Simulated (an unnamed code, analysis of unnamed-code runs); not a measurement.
# Li2ZnCl4 (Fd-3m):V_Zn (0), patterns of moments

Aim: which arrangement of moments on the neighbours of V_Zn in Li2ZnCl4 (Fd-3m) lies lowest at charge 0? Model: a cell of 56 host atoms with 1 Zn taken out, one relaxed structure.

Calculated with the unnamed code; plane-wave PAW DFT, PBEsol; single point of a defect supercell from a chosen pattern of moments, total moment held; PAW set soft_1.

In doubt: warnings of the run leave room for a lower electronic state (unnamed code), so energies may not be the lowest and differences between runs may mislead.

## (1) Set-up

The cell holds 55 atoms: 16 Li, 7 Zn and 32 Cl. Cell: a = 10.232 Å, b = 10.232 Å, c = 10.232 Å, α = 90.0°, β = 90.0°, γ = 90.0°. It derives from Li2ZnCl4 (space group Fd-3m). Nearest the centre at fractional (0.250, 0.250, 0.250): Cl48 at 2.43 Å, Cl32 at 2.44 Å, Cl24 at 2.44 Å, Cl52 at 2.44 Å, Li10 at 4.18 Å, Li13 at 4.18 Å, Li3 at 4.18 Å, Li5 at 4.18 Å.

The cell's shortest repeat is 10.2 Å.

## (2) The first start

Dangling bonds can carry their moments parallel or opposed, and an SCF tends to stay where it starts, so several patterns are tried without symmetry.

Starting moments of +1, −1 or 0 μB sit on Cl48, Cl32, Cl24 and Cl52; their sum is held.

Input file signs.q0_M2.pbesol.0/input.yaml:

```yaml
crystal:
  lattice:
    - [10.23227833, 0.0, 0.0]
    - [0.0, 10.23227833, 0.0]
    - [0.0, 0.0, 10.23227833]
  atoms:
    - { symbol: Li, position: [0.3737670849, 0.37332608051, 0.61991367438] }
    - { symbol: Li, position: [0.37384019635, 0.87997947538, 0.12658788646] }
    - { symbol: Li, position: [0.8803946609, 0.37342751996, 0.12658294367] }
    - { symbol: Li, position: [0.87453774885, 0.87415336836, 0.62575927608] }
    - { symbol: Li, position: [0.37378555285, 0.1260777667, 0.88055360895] }
    - { symbol: Li, position: [0.37384942727, 0.61942390788, 0.37393139591] }
    - { symbol: Li, position: [0.88035842588, 0.12598174399, 0.37392371043] }
    - { symbol: Li, position: [0.87453935381, 0.62525370059, 0.87474102623] }
    - { symbol: Li, position: [0.12646111479, 0.12606380134, 0.61999764404] }
    - { symbol: Li, position: [0.1263947, 0.61946309411, 0.12660712107] }
    - { symbol: Li, position: [0.61989137526, 0.12598926678, 0.12655790596] }
    - { symbol: Li, position: [0.62568904684, 0.62526323647, 0.62575570385] }
    - { symbol: Li, position: [0.12646396733, 0.37334855266, 0.88048399929] }
    - { symbol: Li, position: [0.12641725054, 0.8799338828, 0.37390068832] }
    - { symbol: Li, position: [0.61989875066, 0.37341241995, 0.37393596335] }
    - { symbol: Li, position: [0.62567465044, 0.87413678129, 0.87472830668] }
    - { symbol: Zn, position: [0.00217533911, 0.00175328896, 0.00230164213] }
    - { symbol: Zn, position: [0.00215101661, 0.49765690284, 0.49820710702] }
    - { symbol: Zn, position: [0.49806240939, 0.00174821275, 0.49820070476] }
    - { symbol: Zn, position: [0.49806984252, 0.49763555705, 0.00229631313] }
    - { symbol: Zn, position: [0.25012862711, 0.74970792941, 0.7502378333] }
    - { symbol: Zn, position: [0.75011569452, 0.24970123456, 0.75024308649] }
    - { symbol: Zn, position: [0.75011331384, 0.74971189793, 0.25025086437] }
    - { symbol: Cl, position: [0.38773118665, 0.11218027642, 0.11281361962], spin: 1.0 }
    - { symbol: Cl, position: [0.37948645956, 0.62277218014, 0.62342193457] }
    - { symbol: Cl, position: [0.87706256636, 0.12033585769, 0.62342749757] }
    - { symbol: Cl, position: [0.8769944384, 0.62289116726, 0.12084529298] }
    - { symbol: Cl, position: [0.37240421204, 0.37201228955, 0.87022473686] }
    - { symbol: Cl, position: [0.3724250407, 0.86962744464, 0.37258063901] }
    - { symbol: Cl, position: [0.87003947103, 0.37201807452, 0.37258775109] }
    - { symbol: Cl, position: [0.87254474623, 0.87210634395, 0.87263085749] }
    - { symbol: Cl, position: [0.38773438038, 0.38724843862, 0.38765631952], spin: 1.0 }
    - { symbol: Cl, position: [0.37947276151, 0.87663209271, 0.87708406795] }
    - { symbol: Cl, position: [0.87707057139, 0.37906505385, 0.87704908047] }
    - { symbol: Cl, position: [0.87699938861, 0.87653569166, 0.37964305793] }
    - { symbol: Cl, position: [0.37240566581, 0.12739038521, 0.6302662934] }
    - { symbol: Cl, position: [0.37242761446, 0.62975771483, 0.12790923591] }
    - { symbol: Cl, position: [0.87005005145, 0.12738922832, 0.12791294026] }
    - { symbol: Cl, position: [0.87253106251, 0.62731166773, 0.62787049486] }
    - { symbol: Cl, position: [0.12782878043, 0.37199933195, 0.63024910466] }
    - { symbol: Cl, position: [0.12782922122, 0.86963977179, 0.12791222934] }
    - { symbol: Cl, position: [0.63022433217, 0.37202837256, 0.12790275668] }
    - { symbol: Cl, position: [0.62771508564, 0.87210939843, 0.6278639246] }
    - { symbol: Cl, position: [0.12783708517, 0.12740934269, 0.87025051472] }
    - { symbol: Cl, position: [0.1278161812, 0.62976277723, 0.37259456909] }
    - { symbol: Cl, position: [0.63019656874, 0.12737404982, 0.37258695664] }
    - { symbol: Cl, position: [0.62771551867, 0.62728883633, 0.872633667] }
    - { symbol: Cl, position: [0.11251959584, 0.38731194289, 0.11277322347], spin: -1.0 }
    - { symbol: Cl, position: [0.12076143422, 0.87663722276, 0.62339972603] }
    - { symbol: Cl, position: [0.62318460633, 0.37907453859, 0.62343705502] }
    - { symbol: Cl, position: [0.62325154863, 0.87653688385, 0.12084345926] }
    - { symbol: Cl, position: [0.11252638501, 0.11211648053, 0.38772360898], spin: 1.0 }
    - { symbol: Cl, position: [0.12075851161, 0.62277702808, 0.87706966325] }
    - { symbol: Cl, position: [0.62319074979, 0.12033399885, 0.87705894322] }
    - { symbol: Cl, position: [0.62325643424, 0.62287238241, 0.3796468832] }
  host:
    repeats: [1, 1, 1]
    atoms:
      - { symbol: Li, position: [0.375, 0.375, 0.625] }
      - { symbol: Li, position: [0.375, 0.875, 0.125] }
      # ... 54 more atoms of the perfect host
  symmetry: { detect: false }
basis:
  ecutwfc: 420
  xc_grid: 2
hamiltonian:
  xc: pbesol
  pseudopotentials: { kind: paw, paw: { folder: soft_1 }, xc_functional: pbe }
kpoints:
  mp_grid: { grid: [1, 1, 1] }
magnetization:
  spin_polarized: true
  initial_magnetization: 2
  spin_locking: { lock_magnetization: hard }
scf:
  occupations: { method: fermi_dirac, width: 0.01 }
  max_iter: 100
  lower_state_search: "off"
output:
  forces: true
```

Started as:

```
$ dft run input.yaml --threads 4 --pin off --max-ram 7536MiB --backend cpu --events-out ev --progress --plain --runs-dir out
```

Numbers of over 12 decimals in the logs are rounded to 6 here.

The log of the run:

```text
[... repeated set-up lines and file paths are left out, and long positions are rounded to six places ...]
Engine: dft, aarch64-unknown-linux-gnu
Pseudopotentials: kind: paw
Pseudopotential: Li, paw, valence charge 3, recommended cutoff 420 eV (normal), soft_1/Li.paw
Pseudopotential: Zn, paw, valence charge 12, recommended cutoff 420 eV (normal), soft_1/Zn.paw
Pseudopotential: Cl, paw, valence charge 7, recommended cutoff 420 eV (normal), soft_1/Cl.paw
Functional definition: PBEsol
  exchange = pbesol_x
  correlation = pbesol_c
Crystal: 55 atoms, lattice volume = 1071.315 Å³
Basis set: ecut = 420 eV, 20863 PW (Γ), exchange–correlation on 144×144×144 points (8 copies of the dense FFT grid, shifted against one another)
Bands: 234, of which v1, the nominal top of the filled ones, is band 178 counted from 1 (177 counted from 0)
Symmetry: 1 space group operations
k-points: 1
Non-local potential: Li, projectors of the file, l = 0: 3, l = 1: 2, l = 2: 1
Non-local potential: Zn, projectors of the file, l = 0: 2, l = 1: 2, l = 2: 3, l = 3: 1
Non-local potential: Cl, projectors of the file, l = 0: 2, l = 1: 2, l = 2: 1
PAW form: soft (Blöchl's): semilocal exchange-correlation on the pseudo side does not see the compensation charge
PAW frozen core: Zn, regenerated for the run's functional, and the local potential with it (the file was generated under x = pbe(κ = 0.804, μ = 0.219515), c = pbe(β = 0.066725))
PAW frozen core: Cl, regenerated for the run's functional, and the local potential with it (the file was generated under x = pbe(κ = 0.804, μ = 0.219515), c = pbe(β = 0.066725))
PAW one-centre angular grid: Li, 110 points (default); XC on 64 Gauss nodes
PAW one-centre angular grid: Zn, 590 points (default); XC on 64 Gauss nodes
PAW one-centre angular grid: Cl, 110 points (default); XC on 64 Gauss nodes
Initial density: superposition of atomic densities (chi_scale 0.1, normalization cell, long waves kept (reshape's long-wave potential 0.38 eV rms))
Starting moments: Σ|m| = 4 μB on 4 of 55 sites
Initial wavefunctions: pseudopotential atomic-orbital guess
Functional: x = pbesol(κ = 0.804, μ = 0.123457), c = pbesol(β = 0.046)
SCF iter   1: F=—  HF=-60256.870861 eV  |F-HF|=—  |Δ(HF+E_count)|=         —  Δρ=4.19e-2 (↑4.18e-2 ↓4.19e-2)  dr2=5.15e1  dr2_m=5.09e-1  M=2.000 μB ∫|m|=2.199 μB  β_m=0.30  ethr=3.10e-3  ⟨swp⟩=7.0  Hψ=2266  notcnv=0  defer=84
preconditioner: auto → Resta (q_TF=auto, 2.271 Å⁻¹)  ε∞=3.3  [insulator: Δε(μ)=0.292 eV  Ē_g=13.498 eV  σ=0.010 eV  W_gap=1.00  n_scr=202 (ndim 8)  ℏωp=20.4 eV  f_vac=0.007  D(μ)=0.00/eV (n_scr^D=0)  ε∞_Penn≈3.3]
spin=Collinear: Resta preconditioning applied to the charge; magnetization (m = ρ↑ − ρ↓) channel mixes plain (no charge-response kernel on spin).
SCF iter   2: F=—  HF=-60243.294064 eV  |F-HF|=—  |Δ(HF+E_count)|=    1.36e1  Δρ=2.15e-2 (↑1.97e-2 ↓2.15e-2)  dr2=1.30e1  dr2_m=6.43e-1  M=2.000 μB ∫|m|=2.081 μB  β_m=0.30  ethr=3.10e-3  ⟨swp⟩=3.0  Hψ=832  notcnv=0  defer=96
SCF iter   3: F=—  HF=-60239.911813 eV  |F-HF|=—  |Δ(HF+E_count)|=    3.38e0  Δρ=7.20e-3 (↑7.20e-3 ↓6.26e-3)  dr2=2.13e0  dr2_m=1.38e-1  M=2.000 μB ∫|m|=2.090 μB  β_m=0.30  ethr=3.10e-3  ⟨swp⟩=3.0  Hψ=661  notcnv=0  defer=96
SCF iter   4: F=—  HF=-60239.504627 eV  |F-HF|=—  |Δ(HF+E_count)|=   4.07e-1  Δρ=5.42e-3 (↑5.12e-3 ↓5.42e-3)  dr2=8.91e-1  dr2_m=1.26e-1  M=2.000 μB ∫|m|=2.064 μB  β_m=0.30  ethr=5.99e-4  ⟨swp⟩=2.0  Hψ=816  notcnv=0  defer=96
SCF iter   5: F=—  HF=-60239.691735 eV  |F-HF|=—  |Δ(HF+E_count)|=   1.87e-1  Δρ=1.01e-2 (↑2.98e-3 ↓1.01e-2)  dr2=2.79e0  dr2_m=3.54e-1  M=2.000 μB ∫|m|=2.094 μB  β_m=0.30  ethr=2.50e-4  ⟨swp⟩=3.0  Hψ=748  notcnv=0  defer=96
SCF iter   6: F=—  HF=-60239.769296 eV  |F-HF|=—  |Δ(HF+E_count)|=   7.76e-2  Δρ=3.05e-3 (↑2.13e-3 ↓3.05e-3)  dr2=2.12e-1  dr2_m=3.69e-2  M=2.000 μB ∫|m|=2.050 μB  β_m=0.30  ethr=2.50e-4  ⟨swp⟩=2.0  Hψ=733  notcnv=0  defer=96
[...]
SCF iter  16: F=—  HF=-60239.710290 eV  |F-HF|=—  |Δ(HF+E_count)|=   1.23e-4  Δρ=2.77e-4 (↑4.48e-5 ↓2.77e-4)  dr2=2.12e-3  dr2_m=1.73e-4  M=2.000 μB ∫|m|=2.062 μB  β_m=0.46  ethr=2.78e-7  ⟨swp⟩=2.0  Hψ=538  notcnv=0  defer=96
SCF iter  17: F=—  HF=-60239.710265 eV  |F-HF|=—  |Δ(HF+E_count)|=   2.55e-5  Δρ=2.76e-4 (↑2.10e-5 ↓2.76e-4)  dr2=2.09e-3  dr2_m=1.77e-4  M=2.000 μB ∫|m|=2.062 μB  β_m=0.31  ethr=2.78e-7  ⟨swp⟩=2.0  Hψ=513  notcnv=0  defer=96
SCF iter  18: F=—  HF=-60239.710188 eV  |F-HF|=—  |Δ(HF+E_count)|=   7.70e-5  Δρ=1.02e-4 (↑9.95e-6 ↓1.02e-4)  dr2=2.53e-4  dr2_m=2.33e-5  M=2.000 μB ∫|m|=2.062 μB  β_m=0.34  ethr=2.78e-7  ⟨swp⟩=1.0  Hψ=372  notcnv=0  defer=96
SCF iter  19: F=—  HF=-60239.710200 eV  |F-HF|=—  |Δ(HF+E_count)|=   1.22e-5  Δρ=2.74e-5 (↑6.47e-6 ↓2.74e-5)  dr2=1.84e-5  dr2_m=1.54e-6  M=2.000 μB ∫|m|=2.062 μB  β_m=0.54  ethr=7.11e-8  ⟨swp⟩=1.5  Hψ=373  notcnv=0  defer=96
SCF iter  20: F=—  HF=-60239.711129 eV  |F-HF|=—  |Δ(HF+E_count)|=   9.29e-4  Δρ=3.90e-6 (↑3.00e-6 ↓3.90e-6)  dr2=6.39e-7  dr2_m=2.28e-8  M=2.000 μB ∫|m|=2.062 μB  β_m=0.72  ethr=5.16e-9  ⟨swp⟩=2.0  Hψ=498  notcnv=0  defer=96
SCF iter  21: F=—  HF=-60239.711130 eV  |F-HF|=—  |Δ(HF+E_count)|=   7.36e-7  Δρ=5.92e-6 (↑1.09e-6 ↓5.92e-6)  dr2=1.07e-6  dr2_m=7.71e-8  M=2.000 μB ∫|m|=2.062 μB  β_m=0.72  ethr=1.79e-10  ⟨swp⟩=2.0  Hψ=642  notcnv=0  defer=96
SCF iter  22: F=—  HF=-60239.711130 eV  |F-HF|=—  |Δ(HF+E_count)|=   1.34e-8  Δρ=3.40e-6 (↑4.72e-7 ↓3.40e-6)  dr2=3.73e-7  dr2_m=2.65e-8  M=2.000 μB ∫|m|=2.062 μB  β_m=0.54  ethr=1.79e-10  ⟨swp⟩=2.0  Hψ=628  notcnv=0  defer=96
SCF iter  23: F=—  HF=-60239.711130 eV  |F-HF|=—  |Δ(HF+E_count)|=   1.19e-8  Δρ=2.05e-6 (↑2.60e-7 ↓2.05e-6)  dr2=1.24e-7  dr2_m=1.01e-8  M=2.000 μB ∫|m|=2.062 μB  β_m=0.40  ethr=1.05e-10  ⟨swp⟩=1.5  Hψ=373  notcnv=0  defer=96
SCF iter  24: F=-60239.711130 eV  HF=-60239.711130 eV  |F-HF|=5.53e-10  |Δ(HF+E_count)|=   3.54e-9  Δρ=4.36e-7 (↑2.08e-7 ↓4.36e-7)  dr2=3.93e-9  dr2_m=5.59e-10  M=2.000 μB ∫|m|=2.062 μB  ethr=2.81e-11  ⟨swp⟩=3.0  Hψ=839  notcnv=0
SCF 1 converged in 24 iterations: F = -60239.711130 eV  dr2 = 3.93e-9
[...]
SCF converged after 24 iterations
Stability checked in part: among states of this total moment the steps that led to this state did not find it unstable. No probe was made; neither looks for a lower state of another moment (fixed_total_moment; see scf.lower_state_search)
Magnetization: 2.0000 μB (179.0000 up, 177.0000 down)
Absolute magnetization: 2.0623 μB (∫|ρ↑−ρ↓|, with the PAW one-centre terms)
Spin contamination: 0.0011 ħ² per cell (⟨S²⟩ above its minimum at these occupations)
Per-site moments (μB) at R_I (Å): [(0.00106737, 0.983843), (0.00103596, 0.983549), (0.00101961, 0.983237), [... 52 left out ...]
Free energy (F): -60239.711130 eV
Harris-Foulkes:  -60239.711130 eV  (|F-HF|=5.53e-10)
Internal energy: -60239.692041 eV  (E = F + TS)
E sigma→0 (E₀):  -60239.701585 eV
Entropy (-TS):   -0.019088 eV (-0.347 meV/atom)
Fermi energy:    2.037447 (↑ 4.019791, ↓ 2.037447) eV
--- Per-component energies (eV) ---
  E_band       = -2176.978940
  E_kinetic    = 6178.095492
  E_local      = -26516.160890  (includes V_loc(G=0)·N_el)
  E_nonlocal   = 6468.793366
  E_hartree    = 9634.832403
  E_xc         = -4088.081810
  E_vxc        = -4254.097802  (∫ρ·V_xc dr)
  E_paw        = -33927.787934  (= ΣΔE_a)
  E_vpaw       = -3323.279162  (= ΣTr[D̂ρ^β])
  E_aug_tail   = 0.005788  (compensation charges beyond the density's cutoff)
  E_ewald      = -17997.479776
  E_core_change = 8.091321  (= ΣΔE_core)
  E_smearing   = -0.019088  (= −TS)
  E_closure    = 0.000000  (closes the sum)
  Σ components = -60239.711130   (vs F -60239.711130, Δ=0.00e0)
--- Forces (eV/Å), atoms counted from 1 ---
  atom   1  Li    -0.00003994    -0.00004558     0.00004753
  atom   2  Li    -0.00047531     0.00003368     0.00037002
  atom   3  Li    -0.00022122    -0.00047336     0.00020110
  [... 1 atom left out ...]
  atom   5  Li    -0.00021613     0.00009494     0.00007527
  atom   6  Li    -0.00071542     0.00017861    -0.00080301
  [... 3 atoms left out ...]
  atom  10  Li     0.00081381     0.00026004     0.00020744
  [... 2 atoms left out ...]
  atom  13  Li     0.00017980    -0.00002622     0.00070000
  [... 10 atoms left out ...]
  atom  24  Cl    -0.00155197     0.00087692     0.00082805
  [... 7 atoms left out ...]
  atom  32  Cl    -0.00153458    -0.00151983    -0.00048498
  [... 15 atoms left out ...]
  atom  48  Cl     0.00155396    -0.00200970     0.00055395
  [... 3 atoms left out ...]
  atom  52  Cl     0.00112770     0.00151191    -0.00093566
  [... 3 atoms left out ...]
  max |Σ_I F_I| component: 1.47e-5 eV/Å
```

Wall time 24 s (4 threads of Arm Neoverse V1, shared host); peak memory 1.6 GiB.

In the SCF lines HF is the Harris–Foulkes energy and dr2 the Hartree energy of the density residual, in eV; the loop may stop once dr2 is under the threshold and the program's other checks hold. Hψ counts applications of the Hamiltonian.

## (3) All starts

The runs differ in the starting moments and the total held.

| functional | start | total (μB) | E = F + TS over the lowest (eV) | Cl48 | Cl32 | Cl24 | Cl52 | ∫\|m\| (μB) |
| --- | --- | --- | --- | --- | --- | --- | --- | --- |
| PBEsol | -1 1 1 1 | 2 | 0.000 | 0.20 | 0.20 | 0.20 | 0.20 | 2.06 |
| PBEsol | 1 1 -1 -1 | 0 | 0.036 | 0.12 | 0.12 | -0.12 | -0.12 | 1.41 |
| PBEsol | 1 0 -1 0 | 0 | 0.046 | 0.15 | 0.00 | -0.14 | -0.01 | 1.24 |
| PBEsol | 0 0 1 -1 | 0 | 0.046 | 0.01 | 0.00 | 0.14 | -0.15 | 1.24 |
| PBEsol | 0 1 1 0 | 2 | 0.000 | 0.20 | 0.20 | 0.20 | 0.20 | 2.06 |
| PBEsol | 1 -1 1 1 | 2 | 0.000 | 0.20 | 0.20 | 0.20 | 0.20 | 2.06 |
| PBEsol | 0 1 0 1 | 2 | 0.000 | 0.20 | 0.20 | 0.20 | 0.20 | 2.06 |
| PBEsol | 1 -1 1 -1 | 0 | 0.037 | 0.12 | -0.12 | 0.12 | -0.12 | 1.40 |

## (4) Results

```json
{
 "lowest total moment (PBEsol)": "2 μB",
 "next total moment (PBEsol)": "0 μB, 0.036 eV higher"
}
```

Under PBEsol the 8 starts end in 3 distinct energies; a total of 2 μB lies lowest, 0.036 eV under 0 μB. A zero total with opposed moments is a broken-symmetry state, not a pure singlet. In the lowest state the spheres of these neighbours hold 0.80 of the 2 μB, so most of the spin lies outside them or farther off. All runs stand on the structure relaxed at a total moment of 2 μB, which favours that state; relaxing each could change the order of states within some tenths of an eV. The smearing term reaches 22 meV, since levels at the Fermi energy are partly filled, so differences of that size aren't settled. Limits: sampling at the zone centre alone can move energies of charged and open-shell states by tenths of an eV or more in cells of this size; PBEsol makes the gap too small and tends to spread out bound carriers.

[Logs are printed without paths, hosts, clocks, repeated set-up lines and the standing remarks that a program may print on its own settings, such as how far it seeks lower states.]

[Hosts, paths, dates, database ids (printed as entryN), source tags and the programs' standing remarks are cut or masked in the printed files.]

[For some hosts the program warned that the k-mesh of the response run may be too coarse for force constants and the static dielectric constant; such warnings are not shown here.]
